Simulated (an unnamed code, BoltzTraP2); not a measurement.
# Band extrema and thermoelectric coefficients of InP

Wanted: the gap, valleys, effective masses and constant-relaxation-time transport of InP.

Main program and level: unnamed code; DFT LDA, scalar-relativistic, plane waves, PAW.

The database entry behind the starting cell differs from later determinations by our own check (0.1 to 0.3 % short, probably kX units), so it need not match the best structure at ambient conditions.

## (1) Starting point

Symmetry: F-43m, No. 216, cubic system. Conventional cell: a = 5.861 Å, b = 5.861 Å, c = 5.861 Å, α = 90.00°, β = 90.00°, γ = 90.00°. In has 4 P at 2.54 Å nearest. Nearest to P lie 4 In at 2.54 Å. Farther neighbours are not listed.

## (2) A first look on a coarse mesh

A cheap first run: it tells metal from semiconductor and sets the mesh and the occupations of what follows.

input.yaml reads:

```yaml
crystal:
  lattice:
    - [0.0, 2.9305, 2.9305]
    - [2.9305, 0.0, 2.9305]
    - [2.9305, 2.9305, 0.0]
  atoms:
    - { symbol: In, position: [0.0, 0.0, 0.0] }
    - { symbol: P, position: [0.75, 0.75, 0.75] }
kpoints:
  mp_grid: { grid: [6, 6, 6] }
hamiltonian:
  xc: lda
scf:
  occupations: { method: gaussian, width: 0.05 }
output:
  forces: true
  stress: true
  eigenvalues: true
```

On the command line:

```
dft run input.yaml --threads 4 --pin off --max-ram 9216MiB --backend cpu --events-out ev --progress --plain --runs-dir out
```

Numbers of over 12 decimals in the logs are rounded to 6 here.

The program printed:

```text
Engine: dft, x86_64-unknown-linux-gnu
Pseudopotentials: kind: paw
Pseudopotential: In, paw, valence charge 13, recommended cutoff 420 eV (normal), In.paw
Pseudopotential: P, paw, valence charge 5, recommended cutoff 420 eV (normal), P.paw
Functional definition: SPW92
  exchange = slater_x
  correlation = pw_c
Crystal: 2 atoms, lattice volume = 50.333 Å³
Basis set: ecut = 420 eV, 941 PW (Γ)
Bands: 13, of which v1, the nominal top of the filled ones, is band 9 counted from 1 (8 counted from 0)
Symmetry: 24 space group operations
Space group: F-43m (ITA 216), of the structure as read, at distance tolerance 3.7e-5 Å
k-points: 16 of 216 (time reversal used)
Non-local potential: In, projectors of the file, l = 0: 2, l = 1: 2, l = 2: 2, l = 3: 2
Non-local potential: P, projectors of the file, l = 0: 2, l = 1: 2, l = 2: 2
PAW form: soft (Blöchl's): semilocal exchange-correlation on the pseudo side does not see the compensation charge
PAW frozen core: In, regenerated for the run's functional, and the local potential with it (the file was generated under x = pbe(κ = 0.804, μ = 0.219515), c = pbe(β = 0.066725))
PAW frozen core: P, regenerated for the run's functional, and the local potential with it (the file was generated under x = pbe(κ = 0.804, μ = 0.219515), c = pbe(β = 0.066725))
PAW one-centre angular grid: In, 590 points (default); XC on 64 Gauss nodes
PAW one-centre angular grid: P, 110 points (default); XC on 64 Gauss nodes
Initial density: superposition of atomic densities (neutral atoms: chi_scale 0, normalization atom), corrected by the library's trained network
Initial wavefunctions: pseudopotential atomic-orbital guess
Functional: x = slater, c = lda
SCF iter   1: F=—  HF=-6183.546312 eV  |F-HF|=—  |Δ(HF+E_count)|=         —  Δρ=8.01e-3  dr2=3.29e-2  ethr=1.77e-3  ⟨swp⟩=6.1  Hψ=1379  notcnv=0
preconditioner: auto → none  [insulator: Δε(μ)=0.419 eV  Ē_g=14.579 eV  σ=0.050 eV  W_gap=1.00  n_scr=14 (ndim 8)  ℏωp=22.2 eV  f_vac=0.021  D(μ)=0.00/eV (n_scr^D=0)  ε∞_Penn≈3.3]
SCF iter   2: F=—  HF=-6183.535196 eV  |F-HF|=—  |Δ(HF+E_count)|=   1.11e-2  Δρ=2.55e-3  dr2=1.83e-3  ethr=1.83e-4  ⟨swp⟩=2.9  Hψ=500  notcnv=0
SCF iter   3: F=—  HF=-6183.534741 eV  |F-HF|=—  |Δ(HF+E_count)|=   4.55e-4  Δρ=8.03e-4  dr2=3.19e-4  ethr=1.02e-5  ⟨swp⟩=2.3  Hψ=378  notcnv=0
SCF iter   4: F=—  HF=-6183.534669 eV  |F-HF|=—  |Δ(HF+E_count)|=   7.24e-5  Δρ=2.60e-4  dr2=2.21e-5  ethr=1.77e-6  ⟨swp⟩=2.8  Hψ=347  notcnv=0
SCF iter   5: F=—  HF=-6183.534660 eV  |F-HF|=—  |Δ(HF+E_count)|=   8.38e-6  Δρ=2.22e-5  dr2=2.15e-7  ethr=1.23e-7  ⟨swp⟩=2.8  Hψ=367  notcnv=0
SCF iter   6: F=-6183.534660 eV  HF=-6183.534660 eV  |F-HF|=2.56e-10  |Δ(HF+E_count)|=   4.82e-9  Δρ=1.98e-6  dr2=1.30e-9  ethr=5.56e-10  ⟨swp⟩=7.1  Hψ=1023  notcnv=0
SCF 1 converged in 6 iterations: F = -6183.534660 eV  dr2 = 1.30e-9
  greatest PAW one-centre occupation: 0.982 electrons in one spin orbital (limit 2), on the In atom at site 0 (counted from 0), in its partial waves of l = 2
SCF converged after 6 iterations
Free energy (F): -6183.534660 eV
Harris-Foulkes:  -6183.534660 eV  (|F-HF|=2.56e-10)
Internal energy: -6183.534660 eV  (E = F + TS)
E sigma→0 (E₀):  -6183.534660 eV
Fermi energy:    6.991547 eV
--- Per-component energies (eV) ---
  E_band       = -56.899100
  E_kinetic    = 314.421102
  E_local      = -1402.872606  (includes V_loc(G=0)·N_el)
  E_nonlocal   = 405.699123
  E_hartree    = 550.223675
  E_xc         = -274.314781
  E_vxc        = -161.524784  (∫ρ·V_xc dr)
  E_paw        = -4556.384804  (= ΣΔE_a)
  E_vpaw       = -313.068650  (= ΣTr[D̂ρ^β])
  E_aug_tail   = 0.000029  (compensation charges beyond the density's cutoff)
  E_ewald      = -1220.708286
  E_core_change = 0.401888  (= ΣΔE_core)
  E_smearing   = -0.000000  (= −TS)
  E_closure    = -0.000000  (closes the sum)
  Σ components = -6183.534660   (vs F -6183.534660, Δ=0.00e0)
--- Forces (eV/Å), atoms counted from 1 ---
  atom   1  In    -0.00000000    -0.00000000    -0.00000000
  atom   2  P      0.00000000    -0.00000000     0.00000000
  max |Σ_I F_I| component: 1.11e-16 eV/Å
--- Stress (GPa, compression-positive) ---
       -1.212961       0.000000       0.000000
       -0.000000      -1.212961       0.000000
       -0.000000       0.000000      -1.212961
  P = ⅓ Tr σ = -1.2130 GPa (-12.130 kbar)
--- Band table (eV; the first three rows and the last of 16) ---
  k-point 0: bands = [... 5 lower, -4.8097, 6.7495, 6.7495, 6.7495, 7.2279, 10.7018, 10.7018, 10.7018]
  k-point 1: bands = [... 5 lower, -4.4937, 4.4872, 6.4365, 6.4365, 8.3691, 11.0920, 11.1472, 11.1473]
  k-point 2: bands = [... 5 lower, -3.6742, 2.0904, 5.9557, 5.9557, 8.2092, 11.4974, 11.4974, 12.8420]
  k-point 15: bands = [... 5 lower, -2.3230, 0.9770, 3.8909, 3.9055, 9.8900, 10.2399, 13.3914, 13.6645]
```

It took 4.9 s on 4 threads of Intel Xeon Platinum 8259CL at 2.50GHz (Skylake/Cascade Lake), shared host; peak memory 0.36 GiB; 5.8 s of CPU time.

Numbers from this step:

| Property | Result |
| --- | --- |
| free energy | -6183.5347 eV |
| pressure | -1.213 GPa |
| energy per atom | -3091.7673 eV |
| volume per atom | 25.17 Å³ |
| VBM k | 0, 0, 0 |
| CBM k | 0, 0, 0 |
| gap on the ground-state mesh | 0.4784 eV |
| direct gap on the ground-state mesh | 0.4784 eV |

The cell starts stretched (-1.2 GPa), and the mesh shows a gap of 0.48 eV.

## (3) Run at the given cell

The cell keeps its given size, so that the results do not carry the functional's error in volume. Symmetry or small forces leave the ions in place.

input.yaml, the sections that differ from step 2:

```yaml
kpoints:
  mp_grid: { grid: [10, 10, 10] }
scf:
  occupations: { method: gaussian, width: 0.02 }
output:
  forces: true
  stress: true
  eigenvalues: true
  populations: true
  write_density: true
  write_potential: true
  elf: true
  volumetric_format: npy
# crystal, hamiltonian: as in step 2
```

The program printed:

```text
[...]
Crystal: 2 atoms, lattice volume = 50.333 Å³
Basis set: ecut = 420 eV, 941 PW (Γ)
Bands: 13, of which v1, the nominal top of the filled ones, is band 9 counted from 1 (8 counted from 0)
Symmetry: 24 space group operations
[...]
k-points: 47 of 1000 (time reversal used)
[...]
SCF iter   1: F=—  HF=-6183.562407 eV  |F-HF|=—  |Δ(HF+E_count)|=         —  Δρ=8.20e-3  dr2=3.64e-2  ethr=1.77e-3  ⟨swp⟩=6.3  Hψ=4170  notcnv=0
[...]
SCF iter   6: F=-6183.549331 eV  HF=-6183.549331 eV  |F-HF|=6.35e-9  |Δ(HF+E_count)|=   1.42e-8  Δρ=4.55e-6  dr2=9.61e-9  ethr=5.56e-10  ⟨swp⟩=11.3  Hψ=4680  notcnv=0
SCF 1 converged in 6 iterations: F = -6183.549331 eV  dr2 = 9.61e-9
[...]
SCF converged after 6 iterations
Free energy (F): -6183.549331 eV
[...]
Internal energy: -6183.549331 eV  (E = F + TS)
E sigma→0 (E₀):  -6183.549331 eV
Fermi energy:    6.982905 eV
[...]
--- Stress (GPa, compression-positive) ---
       -1.198183      -0.000000      -0.000000
       -0.000000      -1.198183       0.000000
       -0.000000       0.000000      -1.198183
  P = ⅓ Tr σ = -1.1982 GPa (-11.982 kbar)
--- Band table (eV; the first three rows and the last of 47) ---
  k-point 0: bands = [... 5 lower, -4.8165, 6.7413, 6.7413, 6.7413, 7.2236, 10.7000, 10.7000, 10.7000]
  k-point 1: bands = [... 5 lower, -4.7006, 5.5095, 6.6135, 6.6135, 8.0718, 10.7593, 10.8897, 10.8897]
  k-point 2: bands = [... 5 lower, -4.3673, 3.9675, 6.3253, 6.3253, 8.3924, 11.2690, 11.2690, 11.3740]
  k-point 46: bands = [... 5 lower, -2.3188, 0.9987, 3.7933, 3.8170, 10.4038, 10.6556, 12.7376, 13.1745]
--- Löwdin populations: 2 sites ---
  site symbol       q [e]
     0     In     12.7527
     1      P      5.2041
  spilling = 0.002397 (of n_electrons = 18.000000)
```

Elapsed: 9.7 s, on 4 threads; peak memory 0.42 GiB.

Numbers from this step:

```
free energy                         : -6183.5493 eV
pressure                            : -1.198 GPa
energy per atom                     : -3091.7747 eV
gap on the ground-state mesh        : 0.4823 eV
direct gap on the ground-state mesh : 0.4823 eV
```

Valence density in the ac plane of a cell with a along [110], b along [-110] and c along [001] of the cube at fractional y = 0.000, with atoms of In and P within 0.2 Å of it. It is the smooth field of the valence electrons, not physical close to the nuclei.

Ten steps, logarithmic in the rise over the least value, from '0' (0 e/Å³) to '9' (11 e/Å³), each cell a mean:
```
98521001258986311011369
75310000135764210001246
33100000013332100000123
11000000001111000000011
00000000000000000000000
00000000000000000000000
00000000000000000000000
00001110000000001110000
00012222100000012221000
00123333210000123332100
00133333310001233333210
11233123321111343134311
22234234322222343234322
54334444334543344443334
86433333347875333333357
98522222358997322222479
```
Columns run along a (8.3 Å), rows up along c (5.9 Å), edges of the conventional cell, whose origin can differ from the input's. Atoms in or near the plane, at fractional coordinates: In at (0.50, 0.00), In at (0.00, 0.00), P at (0.75, 0.25), P at (0.25, 0.25).

Electrostatic potential energy in the ac plane of a cell with a along [110], b along [-110] and c along [001] of the cube at fractional y = 0.000, with atoms of In and P within 0.2 Å of it. With pseudopotentials it is smooth inside the atoms' cores, unlike the true potential.

Ten even steps from '_' (-51 eV) to '@' (11 eV), each cell a mean:
```
::::++%%@@@@@@@@%%++::::::--##@@@@@@@@@@##--::
--==##@@@@@@@@@@@@##==----**%%@@@@@@@@@@%%++--
##%%%%@@@@@@@@@@@@%%######%%@@@@@@@@@@@@@@%%##
@@@@@@@@@@@@@@@@@@@@@@@@@@@@@@@@@@@@@@@@@@@@@@
@@@@@@@@@@@@@@@@@@@@@@@@@@@@@@@@@@@@@@@@@@@@@@
@@@@@@@@@@@@@@@@@@@@@@@@@@@@@@@@@@@@@@@@@@@@@@
@@@@@@@@@@@@@@@@@@@@@@@@@@@@@@@@@@@@@@@@@@@@@@
@@@@@@@@@@@@@@@@@@@@@@@@@@@@@@@@@@@@@@@@@@@@@@
@@@@@@@@@@@@@@@@@@@@@@@@@@@@@@@@@@@@@@@@@@@@@@
@@@@@@@@%%****%%@@@@@@@@@@@@@@%%##**##%%@@@@@@
@@@@@@%%==....==%%@@@@@@@@@@@@**::__::**@@@@@@
@@@@@@##..____..##@@@@@@@@@@%%==______==%%@@@@
%%%%@@##::____::##@@%%%%%%@@%%++______++%%@@%%
++**%%%%**----**%%%%**++++##%%##==::==##%%##++
::--**%%%%%%%%%%%%**--::::==##%%%%%%%%%%##==::
::::++%%@@@@@@@@%%++::::::--##@@@@@@@@@@##--::
```
Columns run along a (8.3 Å; values clipped at the 3rd and 97th percentile), rows up along c (5.9 Å), edges of the conventional cell, whose origin can differ from the input's. Atoms in or near the plane, at fractional coordinates: In at (0.50, 0.00), In at (0.00, 0.00), P at (0.75, 0.25), P at (0.25, 0.25).

ELF in the ac plane of a cell with a along [110], b along [-110] and c along [001] of the cube at fractional y = 0.000, with atoms of In and P within 0.2 Å of it. It is the smooth field of the valence electrons, not physical close to the nuclei.

Ten even steps from '_' (0.00) to '@' (0.86), each cell a mean:
```
__..::::::::::::::::..____::::::::::::::::::__
..::::::..____..::--::..::--::::..__..::::--::
::::::..________..::::::::::::..______..::::::
::::....________....::::::::..__________..::::
....________________........______________....
______________________________________________
________......__________________......________
______..--====--..__________..::--==--::______
____..==**####**==..______..--++##%%##++--____
__..==**%%%%%%%%**--..____::++##%%%%%%##++::__
..::**%%##====##%%++::....==##%%++==++%%##==..
::--##@@++____++@@##--::::++%%%%::__::%%%%++::
::--##@@##....%%@@##--::::++%%@@==__==@@%%==::
::::==%%@@####@@%%==::::::--**@@@@##@@@@**--::
__..::++%%@@@@%%++::..__..::--##@@@@@@##--::..
____::--++****++--::______..::==******==::..__
```
Columns run along a (8.3 Å), rows up along c (5.9 Å), edges of the conventional cell, whose origin can differ from the input's. Atoms in or near the plane, at fractional coordinates: In at (0.50, 0.00), In at (0.00, 0.00), P at (0.75, 0.25), P at (0.25, 0.25).

## (4) Band mesh and path

A mesh of 20×20×20 points at fixed density shows where the extrema lie and feeds the interpolation.

input.yaml, the sections that differ from step 3:

```yaml
kpoints:
  mp_grid: { grid: [10, 10, 10] }
  band_path:
    path:
      - [[0.0, 0.0, 0.0], [-0.5, -0.5, 0.0], [-0.375, -0.375, 0.25]]
      - [[-0.375, 0.0, 0.375], [0.0, 0.0, 0.0], [0.0, 0.0, 0.5], [-0.5, -0.25, 0.25], [-0.5, -0.5, 0.0]]
    npoints: 8
scf:
  occupations: { method: gaussian, width: 0.01 }
  n_extra_bands: 8
output:
  eigenvalues: true
  boltztrap: { nscf_kmesh: [20, 20, 20] }
checkpoint:
  read: start.run
  write: ck
  compress: false
  write_wavefunctions: false
  write_every: 100000
# crystal, hamiltonian: as in step 3
```

The program printed:

```text
[...]
Crystal: 2 atoms, lattice volume = 50.333 Å³
Basis set: ecut = 420 eV, 941 PW (Γ)
Bands: 17, of which v1, the nominal top of the filled ones, is band 9 counted from 1 (8 counted from 0)
Symmetry: 24 space group operations
[...]
k-points: 47 of 1000 (time reversal used)
[...]
Stability of the state it starts from, as read at its close in the unpolarized treatment: not read negative (Ritz values of 1 − χ₀K, real part plus size of imaginary part, from 1.0 to 1.8, by its mixing steps under the symmetry group of the SCF that read it)
[...]
iter 1 solved again at ethr=3.38e-6 eV; its pass at ethr=3.10e-3 eV (dr2=6.09e-4 eV) is discarded
SCF iter   1: F=—  HF=-6183.549328 eV  |F-HF|=—  |Δ(HF+E_count)|=         —  Δρ=3.33e-6  dr2=5.39e-9  ethr=3.38e-6  ⟨swp⟩=3.1  Hψ=7450  notcnv=0
eigensolver tolerance schedule: the retry pair's looser diagonalisation over-reported the residual by 112864.90 of it (diagonalisation noise at an unbounded share of the residual, at the tolerance the schedule requests for it); recorded, not acted on — ethr = c·dr2/N_el stays at c = 1.0e-1
[...]
SCF iter   2: F=—  HF=-6183.549331 eV  |F-HF|=—  |Δ(HF+E_count)|=   2.76e-6  Δρ=2.91e-6  dr2=2.27e-9  ethr=3.00e-11  ⟨swp⟩=6.7  Hψ=3566  notcnv=0
SCF iter   3: F=-6183.549331 eV  HF=-6183.549331 eV  |F-HF|=5.82e-11  |Δ(HF+E_count)|=  8.51e-10  Δρ=5.91e-7  dr2=1.49e-10  ethr=1.26e-11  ⟨swp⟩=1.1  Hψ=2026  notcnv=0
SCF 1 converged in 3 iterations: F = -6183.549331 eV  dr2 = 1.49e-10
[...]
NSCF: frozen V_eff on 50 k-points
[...]
SCF converged after 3 iterations
Free energy (F): -6183.549331 eV
[...]
Internal energy: -6183.549331 eV  (E = F + TS)
E sigma→0 (E₀):  -6183.549331 eV
Fermi energy:    6.982608 eV
[...]
--- Band table (eV; the first three rows and the last of 47) ---
  k-point 0: bands = [... 5 lower, -4.8165, 6.7414, 6.7414, 6.7414, 7.2236, 10.7000, 10.7000, 10.7000, ... 4 higher]
  k-point 1: bands = [... 5 lower, -4.7006, 5.5095, 6.6136, 6.6136, 8.0718, 10.7593, 10.8897, 10.8897, ... 4 higher]
  k-point 2: bands = [... 5 lower, -4.3672, 3.9675, 6.3253, 6.3253, 8.3924, 11.2691, 11.2691, 11.3740, ... 4 higher]
  k-point 46: bands = [... 5 lower, -2.3188, 0.9988, 3.7933, 3.8171, 10.4038, 10.6557, 12.7376, 13.1745, ... 4 higher]
```

It took 4.3 s on 4 threads; peak memory 0.43 GiB.

Electronic bands along the path, in eV, zero at the Fermi level of the run; v1 is the highest filled band, c1 the lowest empty one:

| point | v3 | v2 | v1 | c1 | c2 | c3 | c4 |
| --- | --- | --- | --- | --- | --- | --- | --- |
| Γ | -0.24 | -0.24 | -0.24 | 0.24 | 3.72 | 3.72 | 3.72 |
| halfway | -3.67 | -1.68 | -1.68 | 2.08 | 2.74 | 6.01 | 6.01 |
| X | -6.12 | -2.60 | -2.60 | 1.36 | 1.88 | 8.74 | 9.17 |
| halfway | -6.08 | -3.04 | -2.50 | 1.64 | 2.49 | 7.97 | 8.33 |
| U | -5.97 | -3.61 | -2.21 | 1.96 | 4.03 | 7.12 | 7.16 |
| jump to K | -5.97 | -3.61 | -2.21 | 1.96 | 4.03 | 7.12 | 7.16 |
| halfway | -4.12 | -2.30 | -0.82 | 2.44 | 4.29 | 4.63 | 4.83 |
| Γ | -0.24 | -0.24 | -0.24 | 0.24 | 3.72 | 3.72 | 3.72 |
| halfway | -3.77 | -0.81 | -0.81 | 1.37 | 4.43 | 4.43 | 4.92 |
| L | -6.08 | -1.23 | -1.23 | 1.07 | 4.46 | 4.46 | 6.66 |
| halfway | -5.90 | -3.00 | -1.91 | 2.79 | 3.80 | 5.52 | 6.84 |
| W | -5.97 | -3.25 | -3.21 | 3.94 | 4.02 | 5.16 | 5.80 |
| halfway | -6.05 | -2.94 | -2.94 | 2.30 | 2.73 | 7.27 | 7.33 |
| X | -6.12 | -2.60 | -2.60 | 1.36 | 1.88 | 8.74 | 9.17 |

The electronic bands as a text plot (rows in eV, shown from -6.1 to 3.7 only):

```
    3.5 |++              +         +++++                +  ++
    3.1 |  ++                                          +    +
    2.7 |    +++++     ++   ++++                      +      +
    2.3 |    +++  +        +    +                    +       +++
    1.9 |  ++   ++ ++++ +++      ++                 +         + +
    1.5 |         ++++++           ++      ++++   ++           ++
    1.1 | +                          +   ++    +++
    0.6 |                               +
    0.2 |+                            ++
   -0.2 |*                         ******
   -0.6 | ***                    **  *   ***
   -1.0 | *                   ***  ***  *   ****
   -1.4 |    *              **   **             *****
   -1.8 |  ** **           *             **         ***
   -2.2 |       ***      **     *  **                  *
   -2.6 |    *     ******                  *         *  *     ***
   -3.0 |              **     ** **                   *  *****
   -3.5 |                ** **                         ***
   -3.9 |     **           *                *
   -4.3 |                       *
   -4.7 |       **                           **
   -5.1 |         *           **
   -5.5 |                   **                 *
   -5.9 |          *********                    *****************
         Γ           X  U|K            Γ         L        W     X
```

The path shows a direct gap of 0.48 eV (valence top at Γ, conduction bottom at Γ).

(Continued in part 2 of 2.)

[Launcher and loader lines and one remark on files are left out of these logs.]

[Logs are printed without paths, hosts, clocks, repeated set-up lines and the standing remarks that a program may print on its own settings, such as how far it seeks lower states.]

[Hosts, paths, dates, database ids (printed as entryN), source tags and the programs' standing remarks are cut or masked in the printed files.]
